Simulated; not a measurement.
# The vacancy V_O (F centre) in SiO2 (P3_121) at charge 0, part 2 of 2

Wanted: the geometry of V_O (F centre) at charge 0 in SiO2 (P3_121), and the states that it brings. We take a cell of 72 host atoms with 1 O taken out.

Plane-wave PAW DFT, PBE; relaxation and single points of a defect supercell.

So far. Step 2 (Relaxing the atoms, PBE): Among the atoms that came to bonding distance: Si12–Si27 2.46 Å (from 3.12).

**3. Single point on the relaxed structure**

Level of this step: plane-wave PAW DFT, PBE; single point of a neutral defect supercell on the structure relaxed with PBE.

This run also reports how far each state near the gap is spread.

Contents of q0.point/input.yaml:

```yaml
crystal:
  checkpoint: "../q0.relax_smeared.run"
  host: checkpoint
basis:
  ecutwfc: 420
  xc_grid: 2
hamiltonian:
  xc: pbe
kpoints:
  mp_grid: { grid: [1, 1, 1] }
scf:
  occupations: { method: fermi_dirac, width: 0.01 }
  max_iter: 80
output:
  forces: true
  eigenvalues: true
  charged_corrections:
    epsilon: [2.43, 2.43, 2.45]
    static_epsilon: [4.56, 4.56, 4.79]
    defect_position: [0.293665, 0.426878, 0.559606]
  eigenstates: { localisation: true }
  populations: true
  band_densities: [{ bands: [v1, v1] }, { bands: [c1, c1] }]
  write_density: true
  write_potential: true
  volumetric_format: npy
checkpoint:
  read: "../q0.relax_smeared.run"
  write: "../q0.point.run"
  compress: false
  write_wavefunctions: false
  write_every: 100000
```

The run is started by

```
> dft run input.yaml --threads 4 --pin off --max-ram 7536MiB --backend cpu --events-out ev --progress --plain --runs-dir out
```

Numbers of over 12 decimals in the logs are rounded to 6 here.

The program printed:

```text
[...]
crystal.checkpoint: the structure is that of <dir>, a `relax` run, at its step 8: its result, under pbe at a charge of 0 e; 71 atoms read, 0 with a starting moment; crystal.structure_sha256 for this input is
[...]
Crystal: 71 atoms, lattice volume = 962.312 Å³
Basis set: ecut = 420 eV, 18793 PW (Γ), exchange–correlation on 144×144×150 points (8 copies of the dense FFT grid, shifted against one another)
Bands: 260, of which v1, the nominal top of the filled ones, is band 189 counted from 1 (188 counted from 0)
Symmetry: 1 space group operations
[...]
k-points: 1
[...]
SCF iter   1: F=—  HF=-42007.591174 eV  |F-HF|=—  |Δ(HF+E_count)|=         —  Δρ=3.71e-6  dr2=9.95e-8  ethr=8.32e-11  ⟨swp⟩=4.0  Hψ=423  notcnv=0
[...]
SCF iter   2: F=-42007.591174 eV  HF=-42007.591174 eV  |F-HF|=1.83e-8  |Δ(HF+E_count)|=   1.31e-8  Δρ=1.68e-6  dr2=2.86e-8  ethr=2.63e-11  ⟨swp⟩=8.0  Hψ=1445  notcnv=0
SCF 1 converged in 2 iterations: F = -42007.591174 eV  dr2 = 2.86e-8
[...]
SCF converged after 2 iterations
Free energy (F): -42007.591174 eV
[...]
Internal energy: -42007.591174 eV  (E = F + TS)
E sigma→0 (E₀):  -42007.591174 eV
Fermi energy:    5.000487 eV
[...]
--- Forces (eV/Å), atoms counted from 1 ---
  atom   1  Si     0.00103575    -0.00059802    -0.00052596
  atom   2  Si    -0.00399008    -0.00020428    -0.00063646
  [... 3 atoms left out ...]
  atom   6  O     -0.00153564     0.00123961     0.00185283
  atom   7  O      0.00285164     0.00067737     0.00391812
  [... 4 atoms left out ...]
  atom  12  Si     0.00146450    -0.00011894    -0.00319155
  atom  13  O     -0.00237396     0.00273086     0.00006762
  [... 3 atoms left out ...]
  atom  17  O      0.00117239    -0.00061691    -0.00133649
  [... 4 atoms left out ...]
  atom  22  O     -0.00004114    -0.00045413     0.00022146
  [... 4 atoms left out ...]
  atom  27  Si    -0.00288252     0.00063198     0.00384632
  [... 1 atom left out ...]
  atom  29  Si     0.00082793     0.00063495    -0.00265790
  atom  30  O      0.00215019    -0.00149569     0.00036939
  atom  31  O     -0.00045379    -0.00307124    -0.00477814
  [... 40 atoms left out ...]
  max |Σ_I F_I| component: 4.93e-5 eV/Å
--- Band table (eV) ---
[...]
--- Löwdin populations: 71 sites ---
  site symbol       q [e]
     0     Si      2.2095
     1     Si      2.2124
  [... 3 atoms left out ...]
     5      O      6.7779
     6      O      6.7810
  [... 4 atoms left out ...]
    11     Si      2.6277
    12      O      6.7828
  [... 3 atoms left out ...]
    16      O      6.7819
  [... 4 atoms left out ...]
    21      O      6.7888
  [... 4 atoms left out ...]
    26     Si      2.6168
  [... 1 atom left out ...]
    28     Si      2.2138
    29      O      6.7821
    30      O      6.7769
  [... 40 atoms left out ...]
  spilling = 0.013496 (of n_electrons = 378.000000)
--- Band densities, each state counted as filled ---
  window                                       electrons  max residual (eV)  cut levels
  bands: [v1, v1]                               2.000000             1.4e-9           0
  bands: [c1, c1]                               2.000000             5.1e-5           0
```

Run time: 4.3 s. Hardware: 4 threads of Intel Xeon Platinum 8559C (Emerald Rapids), shared host; peak memory 1.1 GiB; 14 s of CPU time.

States next to the filling edge at the first k-point, on the run's own zero (eigenstates.tsv). The participation number counts the atoms that a state is spread over, of 71; bands count from 0.

```csv
spin,band,energy (eV),occupation,participation,largest share on,share
both,183,1.780,2.00,29.3,O58,0.08
both,184,1.863,2.00,31.0,O23,0.07
both,185,1.901,2.00,32.1,O34,0.08
both,186,1.935,2.00,26.8,O26,0.08
both,187,1.985,2.00,24.6,O6,0.11
both,188,2.282,2.00,8.8,Si12,0.19
both,189,7.719,0.00,67.2,O26,0.02
both,190,8.625,0.00,10.0,Si27,0.21
both,191,8.695,0.00,8.3,Si27,0.24
both,192,9.016,0.00,10.4,Si12,0.21
both,193,9.507,0.00,51.8,O66,0.04
```

Under PBE at the zone centre alone, the highest filled state is spread over 9 of 71 atoms, and the lowest empty one, 5.44 eV above it, is spread over 67 of 71 atoms.

Valence electrons by atom (Löwdin), nearest atoms first, with the excess over far atoms of the same element, which can also hold differences between inequivalent host sites (the log counts sites from 0):

```
atom  distance from the centre (Å)  electrons  excess
Si27                          1.25      2.617   0.408
Si12                          1.39      2.628   0.419
 O30                          2.18      6.782  -0.006
  O6                          2.38      6.778  -0.010
 O31                          2.44      6.777  -0.011
  O7                          2.46      6.781  -0.007
 O17                          2.55      6.782  -0.006
 O13                          2.69      6.783  -0.005
```

Smooth density of the highest filled band in the bc plane at fractional x = 0.293, through the centre, with atoms of Si and O within 0.45 Å of it.

Ten steps, logarithmic in the rise over the least value, from '0' (0.00 Å⁻³) to '9' (0.27 Å⁻³), each cell a mean:
```
0000000000000000000000000000
0000000000000000000000000000
0000000000000000000000000000
0000000000000001100000000000
0000000000000012210000000000
0000000000000001210000000000
0000000012232000000000000000
0000221024666310000000000000
1101453157898731000111000000
1221463268999851441222101200
1111121269998751553122100100
0010000236887530342000000000
0000000012454310010000000000
0000000000111100000000000000
0000000000000000000000000000
0000000000000000000000000000
0121000000000000000000000000
0011000000000000000000000000
0000000000000000000000000000
0000000000000000000000000000
0000000000000000000000000000
0000000000000000000000000000
0000000000000000000000000000
0000000000000000000000000000
```
Columns run along b (10.0 Å), rows up along c (11.0 Å). Atoms in or near the plane, at fractional coordinates: Si at (0.26, 0.00), O at (0.41, 0.07), Si at (0.99, 0.67), Si at (0.28, 0.52), Si at (0.50, 0.17), Si at (0.76, 0.00), O at (0.92, 0.07), Si at (0.47, 0.65), Si at (0.75, 0.50), O at (0.89, 0.58).

Smooth density of the lowest empty band in the bc plane at fractional x = 0.293, through the centre, with atoms of Si and O within 0.45 Å of it.

Values in units of 1e-2 Å⁻³, 13 rows by 16 columns, each cell a mean:
```
0.2 0.3 0.2 0.2 0.3 0.5 0.3 0.2 0.2 0.2 0.2 0.2 0.3 0.6 0.3 0.2
0.2 0.2 0.2 0.2 0.2 0.3 0.3 0.2 0.2 0.2 0.2 0.1 0.2 0.3 0.3 0.2
0.0 0.1 0.2 0.2 0.2 0.2 0.1 0.1 0.0 0.1 0.2 0.2 0.2 0.3 0.3 0.2
0.1 0.1 0.2 0.2 0.1 0.1 0.0 0.1 0.0 0.1 0.2 0.2 0.2 0.2 0.3 0.3
0.2 0.1 0.1 0.0 0.0 0.1 0.3 0.1 0.1 0.1 0.1 0.1 0.1 0.1 0.2 0.2
0.1 0.0 0.1 0.0 0.0 0.4 0.6 0.2 0.0 0.0 0.1 0.0 0.1 0.2 1.0 0.2
0.2 0.1 0.1 0.2 0.1 0.1 0.1 0.0 0.1 0.1 0.1 0.2 0.2 0.3 0.1 0.1
0.2 0.2 0.2 0.1 0.1 0.1 0.1 0.1 0.1 0.2 0.3 0.2 0.3 0.4 0.3 0.2
0.1 0.1 0.1 0.2 0.1 0.2 0.2 0.1 0.1 0.1 0.2 0.2 0.2 0.2 0.3 0.2
0.1 0.1 0.1 0.2 0.3 0.3 0.3 0.2 0.0 0.0 0.2 0.3 0.3 0.3 0.4 0.3
0.4 0.2 0.1 0.2 0.2 0.2 0.2 0.4 0.3 0.2 0.1 0.1 0.2 0.2 0.3 0.5
0.4 0.3 0.0 0.1 0.3 0.1 1.3 0.4 0.4 0.2 0.1 0.1 0.2 0.2 1.8 0.5
0.2 0.2 0.1 0.2 0.4 0.2 0.9 0.3 0.1 0.2 0.1 0.2 0.4 0.2 1.1 0.4
```
Columns run along b (10.0 Å), rows up along c (11.0 Å). Atoms in or near the plane, at fractional coordinates: Si at (0.26, 0.00), O at (0.41, 0.07), Si at (0.99, 0.67), Si at (0.28, 0.52), Si at (0.50, 0.17), Si at (0.76, 0.00), O at (0.92, 0.07), Si at (0.47, 0.65), Si at (0.75, 0.50), O at (0.89, 0.58).

Valence density in the bc plane at fractional x = 0.293, through the centre, with atoms of Si and O within 0.45 Å of it. It is the smooth field of the valence electrons, not physical close to the nuclei.

Values in e/Å³, 13 rows by 16 columns, each cell a mean:
```
0.0 0.0 0.1 0.4 0.3 0.2 0.2 0.1 0.0 0.0 0.1 0.4 0.3 0.2 0.2 0.1
0.1 0.1 0.1 0.1 0.1 0.1 0.0 0.0 0.0 0.0 0.1 0.2 0.2 0.1 0.0 0.0
0.6 0.3 0.1 0.0 0.0 0.0 0.0 0.2 0.4 0.2 0.0 0.0 0.0 0.0 0.0 0.2
0.7 0.5 0.1 0.0 0.0 0.0 0.1 0.4 0.8 0.3 0.1 0.0 0.0 0.0 0.1 0.3
0.3 0.5 0.9 0.5 0.1 0.2 0.3 0.3 0.3 0.5 0.4 0.1 0.1 0.6 1.6 0.8
0.2 0.4 1.1 0.8 0.3 0.4 0.5 0.3 0.3 0.9 1.4 0.5 0.3 1.9 5.2 1.7
0.0 0.0 0.1 0.3 0.3 0.3 0.2 0.1 0.1 0.2 0.4 0.3 0.2 0.4 0.6 0.2
0.0 0.0 0.1 0.2 0.4 0.2 0.1 0.0 0.0 0.0 0.1 0.2 0.3 0.1 0.0 0.0
0.5 0.5 0.1 0.1 0.1 0.0 0.0 0.1 0.2 0.2 0.1 0.1 0.1 0.0 0.0 0.1
1.3 1.3 0.2 0.0 0.0 0.0 0.0 0.2 0.8 0.6 0.1 0.0 0.0 0.0 0.0 0.2
0.4 0.4 0.2 0.1 0.0 0.1 0.2 0.3 0.4 0.4 0.2 0.1 0.0 0.1 0.2 0.3
0.4 0.4 0.6 0.4 0.2 0.8 3.7 2.2 0.4 0.4 0.8 0.5 0.2 0.9 3.7 2.2
0.2 0.1 0.3 0.4 0.2 1.0 3.4 1.8 0.2 0.1 0.3 0.4 0.2 1.0 3.1 1.6
```
Columns run along b (10.0 Å), rows up along c (11.0 Å). Atoms in or near the plane, at fractional coordinates: Si at (0.26, 0.00), O at (0.41, 0.07), Si at (0.99, 0.67), Si at (0.28, 0.52), Si at (0.50, 0.17), Si at (0.76, 0.00), O at (0.92, 0.07), Si at (0.47, 0.65), Si at (0.75, 0.50), O at (0.89, 0.58).

From the caveats of place-levels on the PBE run of this state at the zone centre alone, each cut to its opening words:

- charge 0: its only k-point is the zone centre, where a defect's energies can be off by tenths of an eV or more
- charge 0: its displacements don't fall off away from the defect: farther atoms stand 0.07 Å off the host's places

**4. Summary of results**

```json
{
 "charge": "0",
 "total moment": "none, the run has no spin polarisation",
 "energy gained in the first finished relaxation of this state as set up": "3.56 eV, from the randomly displaced start",
 "largest displacement from the ideal sites": "0.54 Å",
 "atoms nearest to the centre": "Si 1.25, Si 1.39, O 2.18, O 2.38, O 2.44, O 2.46 Å",
 "highest filled state at the first k-point": "spread over 9 of 71 atoms",
 "lowest empty state at the first k-point": "5.44 eV above it, spread over 67 of 71 atoms"
}
```

In words: At charge 0 the cell relaxes by 3.56 eV from its start (a figure that depends in part on that start) in its first finished relaxation; after the last one (PBE) atoms stand up to 0.54 Å from the ideal sites; at the first k-point the highest filled state is spread over 9 of 71 atoms and the lowest empty one lies 5.44 eV above it. place-levels (PBE) holds charge 0 at 0 μB. The energy fell by 3.563 eV from the randomly displaced start; against the sites as typed, O30 ends farthest off, by 0.54 Å, once the mean shift is taken out. What this leaves open: sampling at the zone centre alone can move energies of charged and open-shell states by tenths of an eV or more in cells of this size; PBE makes the gap too small and tends to spread out bound carriers.

[Logs are printed without paths, hosts, clocks, repeated set-up lines and the standing remarks that a program may print on its own settings, such as how far it seeks lower states.]

[Hosts, paths, dates, database ids (printed as entryN), source tags and the programs' standing remarks are cut or masked in the printed files.]

[A defect's name tells the site on which it was built; relaxed atoms can leave that site.]

[For some hosts the program warned that the k-mesh of the response run may be too coarse for force constants and the static dielectric constant; such warnings are not shown here.]
